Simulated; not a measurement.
## GdInPt: parallel and opposed starts

A self-consistent run ends on one state, which hangs on the start. Several orders of GdInPt are therefore started and their energies compared.

Calculated with an electronic-structure code; PBE with U = 6 eV on Gd f; plane-wave spin-polarised DFT, collinear, PAW, self-consistent single point; PAW set soft_1.

### Step 1. The starting structure

Symmetry: P-62m, No. 189, hexagonal system. Conventional cell: a = 8.238 Å, b = 8.238 Å, c = 4.308 Å, α = 90.00°, β = 90.00°, γ = 120.00°. Gd has 5 Pt at 3.30 to 3.36 Å and 6 In at 3.55 to 3.64 Å nearest. In has 4 Pt at 2.98 to 3.14 Å and 6 Gd at 3.55 to 3.64 Å and 2 In at 3.57 Å nearest. Nearest to Pt lie 6 In at 2.98 Å and 3 Gd at 3.36 Å. Nearest to Pt lie 3 In at 3.14 Å and 6 Gd at 3.30 Å. Farther neighbours are not listed.

### Step 2. Run 1 (ferro +++)

The first start has every moment pointing the same way.

The input, input.yaml:

```yaml
crystal:
  lattice:
    - [8.2375079169, 0.0, 0.0]
    - [-4.1187539585, 7.1338911199, 0.0]
    - [0.0, 0.0, 4.308239]
  atoms:
    - { symbol: Gd, position: [0.592445, 0.592445, 0.5], spin: 7.0 }
    - { symbol: Gd, position: [0.0, 0.407555, 0.5], spin: 7.0 }
    - { symbol: Gd, position: [0.407555, 0.0, 0.5], spin: 7.0 }
    - { symbol: In, position: [0.250482, 0.250482, 0.0] }
    - { symbol: In, position: [0.0, 0.749518, 0.0] }
    - { symbol: In, position: [0.749518, 0.0, 0.0] }
    - { symbol: Pt, position: [0.0, 0.0, 0.5] }
    - { symbol: Pt, position: [0.33333333, 0.66666667, 0.0] }
    - { symbol: Pt, position: [0.66666667, 0.33333333, 0.0] }
magnetization:
  spin_polarized: true
kpoints:
  mp_grid: { grid: [8, 8, 8] }
hamiltonian:
  xc: pbe
  hubbard:
    sites: [{ species: Gd, l: f, u_eff: 6.0 }]
    projectors: ortho-atomic
  pseudopotentials: { kind: paw, paw: { folder: soft_1 } }
scf:
  occupations: { method: fermi_dirac, width: 0.05 }
  lower_state_search: "off"
checkpoint:
  write: ground.run
  compress: false
  write_wavefunctions: false
  write_every: 100000
```

Command:

```
dft run input.yaml --threads 8 --pin off --max-ram 15360MiB --backend cpu --events-out ev --progress --plain --runs-dir out
```

Numbers of over 12 decimals in the logs are rounded to 6 here.

Output:

```text
Engine: dft, aarch64-unknown-linux-gnu
Pseudopotentials: kind: paw
Pseudopotential: Gd, paw, valence charge 18, recommended cutoff 420 eV (normal), soft_1/Gd.paw
Pseudopotential: In, paw, valence charge 13, recommended cutoff 420 eV (normal), soft_1/In.paw
Pseudopotential: Pt, paw, valence charge 18, recommended cutoff 420 eV (normal), soft_1/Pt.paw
Functional definition: PBE
  parameter kappa = 0.804
  parameter beta = 0.066725
  exchange = pbe_x(kappa = kappa, mu = beta*pi^2/3)
  correlation = pbe_c(beta = beta)
Crystal: 9 atoms, lattice volume = 253.176 Å³
Basis set: ecut = 420 eV, 4989 PW (Γ)
Bands: 101, of which v1, the nominal top of the filled ones, is band 74 counted from 1 (73 counted from 0)
Symmetry: 12 space group operations
Space group: P-62m (ITA 189), of the structure as read, at distance tolerance 6.3e-5 Å
Magnetic group: BNS 189.221 (UNI 1451), of the structure as read, at distance tolerance 6.3e-5 Å
k-points: 50 of 512 (time reversal used)
Non-local potential: Gd, projectors of the file, l = 0: 3, l = 1: 2, l = 2: 2, l = 3: 3
Non-local potential: In, projectors of the file, l = 0: 2, l = 1: 2, l = 2: 2, l = 3: 1
Non-local potential: Pt, projectors of the file, l = 0: 3, l = 1: 2, l = 2: 2, l = 3: 1
PAW form: soft (Blöchl's): semilocal exchange-correlation on the pseudo side does not see the compensation charge
PAW one-centre angular grid: Gd, 590 points (default); XC on 64 Gauss nodes
PAW one-centre angular grid: In, 590 points (default); XC on 64 Gauss nodes
PAW one-centre angular grid: Pt, 590 points (default); XC on 64 Gauss nodes
Initial density: superposition of atomic densities (chi_scale 0.1, normalization cell, long waves kept (reshape's long-wave potential 0.03 eV rms))
Starting moments: Σ|m| = 21 μB on 3 of 9 sites
Initial wavefunctions: pseudopotential atomic-orbital guess
Functional: x = pbe(κ = 0.804, μ = 0.219515), c = pbe(β = 0.066725)
SCF iter   1: F=—  HF=-82392.892662 eV  |F-HF|=—  |Δ(HF+E_count)|=         —  Δρ=3.74e-1 (↑2.18e-1 ↓3.74e-1)  dr2=1.46e3  dr2_m=2.48e1  M=9.404 μB ∫|m|=10.143 μB  β_m=0.30  ethr=3.10e-3  ⟨swp⟩=6.0  Hψ=34467  notcnv=0  defer=9
preconditioner: auto → Kerker (q_TF=auto, 2.492 Å⁻¹)  [metal: Δε(μ)=0.001 eV  Ē_g=10.980 eV  σ=0.050 eV  W_gap=0.01  n_scr=68 (ndim 8)  ℏωp=25.2 eV  f_vac=0.000  D(μ)=74.81/eV (n_scr^D=1666)]
spin=Collinear: Kerker preconditioning applied to the charge; magnetization (m = ρ↑ − ρ↓) channel mixes plain (no charge-response kernel on spin).
SCF iter   2: F=—  HF=-82522.767389 eV  |F-HF|=—  |Δ(HF+E_count)|=    1.30e2  Δρ=5.63e-1 (↑5.63e-1 ↓2.75e-1)  dr2=1.80e3  dr2_m=5.37e1  M=3.113 μB ∫|m|=3.370 μB  β_m=0.30  ethr=3.10e-3  ⟨swp⟩=11.5  Hψ=42050  notcnv=0  defer=1298
SCF iter   3: F=—  HF=-82356.845217 eV  |F-HF|=—  |Δ(HF+E_count)|=    1.66e2  Δρ=2.59e-1 (↑2.02e-1 ↓2.59e-1)  dr2=1.63e1  dr2_m=1.23e2  M=22.280 μB ∫|m|=22.454 μB  β_m=1.00  ethr=3.10e-3  ⟨swp⟩=6.2  Hψ=30801  notcnv=5  defer=1066
SCF iter   4: F=—  HF=-82339.219257 eV  |F-HF|=—  |Δ(HF+E_count)|=    1.76e1  Δρ=4.06e-2 (↑1.63e-2 ↓4.06e-2)  dr2=8.57e0  dr2_m=5.56e-1  M=22.499 μB ∫|m|=22.779 μB  β_m=1.00  ethr=3.10e-3  ⟨swp⟩=5.3  Hψ=22276  notcnv=0  defer=898
SCF iter   5: F=—  HF=-82354.382728 eV  |F-HF|=—  |Δ(HF+E_count)|=    1.52e1  Δρ=1.48e-2 (↑1.04e-2 ↓1.48e-2)  dr2=1.54e0  dr2_m=2.12e-2  M=22.503 μB ∫|m|=22.873 μB  β_m=0.30  ethr=3.10e-3  ⟨swp⟩=4.9  Hψ=25467  notcnv=0  defer=837
Mixer restart at iter 5: flushing history
spin-set hold released at iteration 5 (site moments contracting): the magnetisation degrees of freedom join the quasi-Newton model from the next iteration; the mixer history was flushed
SCF iter   6: F=—  HF=-82363.604220 eV  |F-HF|=—  |Δ(HF+E_count)|=    9.22e0  Δρ=8.94e-3 (↑6.62e-3 ↓8.94e-3)  dr2=6.82e-1  dr2_m=5.38e-3  M=22.479 μB ∫|m|=22.822 μB  β_m=0.65  ethr=1.05e-3  ⟨swp⟩=2.8  Hψ=18556  notcnv=0  defer=797
SCF iter   7: F=—  HF=-82371.745400 eV  |F-HF|=—  |Δ(HF+E_count)|=    8.14e0  Δρ=5.93e-3 (↑5.93e-3 ↓3.27e-3)  dr2=2.29e-1  dr2_m=1.43e-2  M=22.410 μB ∫|m|=22.738 μB  β_m=0.57  ethr=4.64e-4  ⟨swp⟩=7.0  Hψ=29243  notcnv=0  defer=903
SCF iter   8: F=—  HF=-82371.682223 eV  |F-HF|=—  |Δ(HF+E_count)|=   6.32e-2  Δρ=1.88e-3 (↑1.88e-3 ↓1.44e-3)  dr2=3.19e-2  dr2_m=2.43e-3  M=22.418 μB ∫|m|=22.744 μB  β_m=0.78  ethr=1.56e-4  ⟨swp⟩=6.1  Hψ=27364  notcnv=0  defer=885
SCF iter   9: F=—  HF=-82371.675469 eV  |F-HF|=—  |Δ(HF+E_count)|=   6.75e-3  Δρ=6.87e-4 (↑6.04e-4 ↓6.87e-4)  dr2=7.83e-3  dr2_m=1.03e-4  M=22.425 μB ∫|m|=22.754 μB  β_m=0.89  ethr=2.17e-5  ⟨swp⟩=4.1  Hψ=19351  notcnv=0  defer=873
SCF iter  10: F=—  HF=-82371.675250 eV  |F-HF|=—  |Δ(HF+E_count)|=   2.19e-4  Δρ=3.51e-4 (↑3.51e-4 ↓3.41e-4)  dr2=1.83e-3  dr2_m=9.90e-6  M=22.426 μB ∫|m|=22.757 μB  β_m=0.82  ethr=5.33e-6  ⟨swp⟩=3.6  Hψ=18937  notcnv=0  defer=868
SCF iter  11: F=—  HF=-82371.674923 eV  |F-HF|=—  |Δ(HF+E_count)|=   3.27e-4  Δρ=1.79e-4 (↑1.79e-4 ↓1.42e-4)  dr2=5.78e-4  dr2_m=2.73e-6  M=22.428 μB ∫|m|=22.758 μB  β_m=0.87  ethr=1.24e-6  ⟨swp⟩=2.8  Hψ=18202  notcnv=0  defer=866
SCF iter  12: F=—  HF=-82371.674878 eV  |F-HF|=—  |Δ(HF+E_count)|=   4.48e-5  Δρ=5.19e-5 (↑5.19e-5 ↓4.53e-5)  dr2=7.18e-5  dr2_m=3.07e-7  M=22.427 μB ∫|m|=22.758 μB  β_m=0.94  ethr=3.93e-7  ⟨swp⟩=1.9  Hψ=9844  notcnv=0  defer=865
SCF iter  13: F=—  HF=-82371.675077 eV  |F-HF|=—  |Δ(HF+E_count)|=   1.99e-4  Δρ=2.36e-5 (↑2.36e-5 ↓2.03e-5)  dr2=1.07e-5  dr2_m=1.84e-8  M=22.427 μB ∫|m|=22.757 μB  β_m=0.79  ethr=4.88e-8  ⟨swp⟩=2.0  Hψ=12580  notcnv=0  defer=867
SCF iter  14: F=—  HF=-82371.675075 eV  |F-HF|=—  |Δ(HF+E_count)|=   1.51e-6  Δρ=6.74e-6 (↑6.56e-6 ↓6.74e-6)  dr2=9.00e-7  dr2_m=2.46e-8  M=22.427 μB ∫|m|=22.757 μB  β_m=0.81  ethr=7.31e-9  ⟨swp⟩=2.0  Hψ=12788  notcnv=0  defer=866
SCF iter  15: F=-82371.675075 eV  HF=-82371.675075 eV  |F-HF|=4.37e-11  |Δ(HF+E_count)|=   6.45e-8  Δρ=2.03e-6 (↑2.03e-6 ↓1.88e-6)  dr2=5.31e-8  dr2_m=8.32e-10  M=22.427 μB ∫|m|=22.757 μB  ethr=6.80e-11  ⟨swp⟩=12.6  Hψ=53250  notcnv=0
SCF 1 converged in 15 iterations: F = -82371.675075 eV  dr2 = 5.31e-8
  greatest PAW one-centre occupation: 1.000 electrons in one spin orbital (limit 2), on the Pt atom at site 7 (counted from 0), in its partial waves of l = 0
SCF converged after 15 iterations
Magnetization: 22.4270 μB (84.7135 up, 62.2865 down)
Absolute magnetization: 22.7539 μB (∫|ρ↑−ρ↓|, with the PAW one-centre terms)
Spin contamination: 0.0677 ħ² per cell (⟨S²⟩ above its minimum at these occupations)
Per-site moments (μB) at R_I (Å): [(7.197804, 1.360303), (7.197804, 1.360303), (7.197804, 1.360303), (0.012325, 1.230442), (0.012325, 1.230442), (0.012325, 1.230442), (-0.00703542, 1.230442), (-0.047192, 1.296550), (-0.047192, 1.296550)]
Free energy (F): -82371.675075 eV
Harris-Foulkes:  -82371.675075 eV  (|F-HF|=4.37e-11)
Internal energy: -82371.623636 eV  (E = F + TS)
E sigma→0 (E₀):  -82371.649356 eV
Entropy (-TS):   -0.051439 eV (-5.715 meV/atom)
Fermi energy:    11.612039 eV
--- Per-component energies (eV) ---
  E_band       = -1233.179616
  E_kinetic    = 3484.319679
  E_local      = -16513.566899  (includes V_loc(G=0)·N_el)
  E_nonlocal   = 2936.593674
  E_hartree    = 6545.315891
  E_xc         = -1762.991164
  E_vxc        = -1717.480666  (∫ρ·V_xc dr)
  E_hubbard    = 0.250633  (on-site DFT+U / exact-exchange correction)
  E_vhub       = -62.593807  (the Hubbard potential's part of the band-sum identity)
  E_paw        = -60601.279637  (= ΣΔE_a)
  E_vpaw       = -2451.075495  (= ΣTr[D̂ρ^β])
  E_aug_tail   = 0.003724  (compensation charges beyond the density's cutoff)
  E_ewald      = -16460.269537
  E_smearing   = -0.051439  (= −TS)
  E_closure    = -0.000000  (closes the sum)
  Σ components = -82371.675075   (vs F -82371.675075, Δ=0.00e0)
Occupation matrices written to <dir>
```

Run time: 81 s. Hardware: 8 threads of Arm Neoverse V1, shared host; peak memory 2.7 GiB.

Site moment by atom:

```
atom  site moment (μB)
 Gd1              7.20
 Gd2              7.20
 Gd3              7.20
 In4              0.01
 In5              0.01
 In6              0.01
 Pt7             -0.01
 Pt8             -0.05
 Pt9             -0.05
```

The run ends ferromagnetic, with moments up to 7.20 μB.

### Step 3. Start 2: ferri ++−

Now an order with opposed moments, at the same cutoff and smearing.

input.yaml: that of step 2 with these lines changed.

```diff
@@ -8,3 +8,3 @@
     - { symbol: Gd, position: [0.0, 0.407555, 0.5], spin: 7.0 }
-    - { symbol: Gd, position: [0.407555, 0.0, 0.5], spin: 7.0 }
+    - { symbol: Gd, position: [0.407555, 0.0, 0.5], spin: -7.0 }
     - { symbol: In, position: [0.250482, 0.250482, 0.0] }
```

Output:

```text
[...]
Crystal: 9 atoms, lattice volume = 253.176 Å³
Basis set: ecut = 420 eV, 4989 PW (Γ)
Bands: 101, of which v1, the nominal top of the filled ones, is band 74 counted from 1 (73 counted from 0)
Symmetry: 4 space group operations
[...]
k-points: 105 of 512 (time reversal used)
[...]
Starting moments: Σ|m| = 21 μB on 3 of 9 sites
[...]
SCF iter   1: F=—  HF=-82393.109635 eV  |F-HF|=—  |Δ(HF+E_count)|=         —  Δρ=3.35e-1 (↑2.84e-1 ↓3.35e-1)  dr2=1.49e3  dr2_m=2.63e1  M=3.050 μB ∫|m|=10.037 μB  β_m=0.30  ethr=3.10e-3  ⟨swp⟩=5.9  Hψ=73639  notcnv=0  defer=19
[...]
SCF iter  16: F=-82371.626785 eV  HF=-82371.626785 eV  |F-HF|=2.74e-9  |Δ(HF+E_count)|=   8.60e-9  Δρ=6.51e-7 (↑6.51e-7 ↓6.24e-7)  dr2=5.39e-9  dr2_m=8.56e-11  M=7.579 μB ∫|m|=22.195 μB  ethr=4.67e-11  ⟨swp⟩=1.1  Hψ=49660  notcnv=0
SCF 1 converged in 16 iterations: F = -82371.626785 eV  dr2 = 5.39e-9
[...]
SCF converged after 16 iterations
an eigenvalue changed by more than its tolerance at an iteration that met the thresholds in force, so the SCF went on 1 time: the last check found none over its tolerance
Magnetization: 7.5786 μB (77.2893 up, 69.7107 down)
Absolute magnetization: 22.1992 μB (∫|ρ↑−ρ↓|, with the PAW one-centre terms)
[...]
Per-site moments (μB) at R_I (Å): [(7.170155, 1.360303), (7.170155, 1.360303), (-7.116702, 1.360303), (0.00376983, 1.230442), (0.00376983, 1.230442), (0.012188, 1.230442), (0.00157741, 1.230442), (-0.010668, 1.296550), (-0.010668, 1.296550)]
Free energy (F): -82371.626785 eV
[...]
Internal energy: -82371.560968 eV  (E = F + TS)
E sigma→0 (E₀):  -82371.593877 eV
Entropy (-TS):   -0.065818 eV (-7.313 meV/atom)
Fermi energy:    11.632549 eV
[...]
Occupation matrices written to <dir>
```

Elapsed: 3.1 min, on 8 threads; peak memory 4.6 GiB.

Site moment by atom:

```
atom  site moment (μB)
 Gd1              7.17
 Gd2              7.17
 Gd3             -7.12
 In4              0.00
 In5              0.00
 In6              0.01
 Pt7              0.00
 Pt8             -0.01
 Pt9             -0.01
```

The run ends ferrimagnetic, with moments up to 7.17 μB, 5.37 meV an atom above the first run in free energy.

### Step 4. Ranking

Lowest of the starts tried; no proof of the ground state. Ranking, by row:

```
typed order    final state  order kept  energy over the lowest (meV an atom)  energy (meV a magnetic atom)  largest moment (μB)  net moment (μB a cell)  atoms
  ferro +++  ferromagnetic         yes                                     0                             0                7.198                   22.43      9
  ferri ++-  ferrimagnetic         yes                                 5.366                          16.1                 7.17                   7.579      9
```

### Step 5. Summary of results

| Quantity | Value |
| --- | --- |
| lowest state found | ferromagnetic (typed ferro +++) |
| largest site moment in that state | 7.20 μB |
| net moment a cell in that state | 22.4 μB |
| next state | ferrimagnetic, 16.1 meV a magnetic atom higher |

Of the runs that finished, the ferromagnetic state from the start «ferro +++» lies lowest, with moments up to 7.20 μB, 16 meV a magnetic atom below the next, a ferrimagnetic state. The moments on Gd change by no more than 2 % between the orders, so they keep their size.

Caveats: Only free energies at a smearing of 0.05 eV are compared; with states at the Fermi level the differences shift at zero width. Only 2 distinct collinear end states were compared; further patterns, canted and longer-period orders are not in the ranking. The cell is a computed entry of a database, at its computed volume; whether it is the phase that this substance takes at low temperature was not checked, so the results belong to this structure alone. The program's own search for lower states was off in the run that this rests on. The 4f shell is half filled, so it carries no orbital moment to first order.

[Logs and program files are shortened in this print: banners, set-up blocks, solver, clock and traceback lines can be left out without a mark of their own.]

[Logs are printed without paths, hosts, clocks, repeated set-up lines and the standing remarks that a program may print on its own settings, such as how far it seeks lower states.]

[Hosts, paths, dates, database ids (printed as entryN), source tags and the programs' standing remarks are cut or masked in the printed files.]

[Where a cell is said to come from a database of computed structures, the database is the Materials Project.]
